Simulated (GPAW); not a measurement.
# Calculated records

```json
{"subject": "Dielectric function and optical constants of BeTe", "lattice_ang": [[0.0, 2.77, 2.77], [2.77, 0.0, 2.77], [2.77, 2.77, 0.0]], "atoms": [["Te", 0.75, 0.75, 0.75], ["Be", 0.0, 0.0, 0.0]], "method": "DFT, PBE, plane-wave PAW (GPAW data sets), scalar-relativistic, RPA, optical limit (and 2 further levels or steps)", "program": "GPAW 26.7.0", "settings_of_one_run": "response mesh 11×11×11, line width 0.15 eV, local field cutoff 50 eV, cutoff 500 eV, RPA kernel", "cost": "3 runs, 51 s in all on 1 thread of Intel Xeon at 2.70GHz, shared host (the runs of this entry)", "notes": "The database entry behind the starting cell differs from later determinations by our own check (an axis about 1.5 % short against later determinations). Excitons and phonon-assisted transitions are missing; PBE gaps are as a rule too small, which pulls the onset down and ε∞ up. Distinct maxima of Im ε, read by a parabola through the highest points, lie at 5.07 eV (21), 5.87 eV (17) and 7.83 eV (5.7). Spin-orbit coupling is left out although heavy atoms are present.", "results": {"electronic_dielectric_constant_eps_infinity_mean_over_x_y_and_z_by_symmetry_where_fewer_were_run_rpa": "7.03", "main_peak_of_im_epsilon_first_axis": "5.07 eV"}}
```

```json
{"subject": "Dielectric function and optical constants of BeS", "lattice_ang": [[0.0, 2.425, 2.425], [2.425, 0.0, 2.425], [2.425, 2.425, 0.0]], "atoms": [["S", 0.75, 0.75, 0.75], ["Be", 0.0, 0.0, 0.0]], "method": "DFT, PBE, plane-wave PAW (GPAW data sets), scalar-relativistic, RPA, optical limit (and 2 further levels or steps)", "program": "GPAW 26.7.0", "settings_of_one_run": "response mesh 12×12×12, line width 0.15 eV, local field cutoff 50 eV, cutoff 500 eV, RPA kernel", "cost": "3 runs, 37 s in all on 1 thread of Intel Xeon at 2.70GHz, shared host (the runs of this entry)", "notes": "The database entry behind the starting cell differs from later determinations by our own check (0.1 to 0.3 % short, probably kX units). Excitons and phonon-assisted transitions are missing; PBE gaps are as a rule too small, which pulls the onset down and ε∞ up. Distinct maxima of Im ε, read by a parabola through the highest points, lie at 6.91 eV (15), 7.60 eV (12), 9.65 eV (5.9) and 11.53 eV (2.7).", "results": {"electronic_dielectric_constant_eps_infinity_mean_over_x_y_and_z_by_symmetry_where_fewer_were_run_rpa": "4.94", "main_peak_of_im_epsilon_first_axis": "6.91 eV"}}
```

[Machine, clock and banner lines and Python warnings are left out of the logs.]

[Logs are printed without paths, hosts, clocks, repeated set-up lines and the standing remarks that a program may print on its own settings, such as how far it seeks lower states.]

[Hosts, paths, dates, database ids (printed as entryN), source tags and the programs' standing remarks are cut or masked in the printed files.]
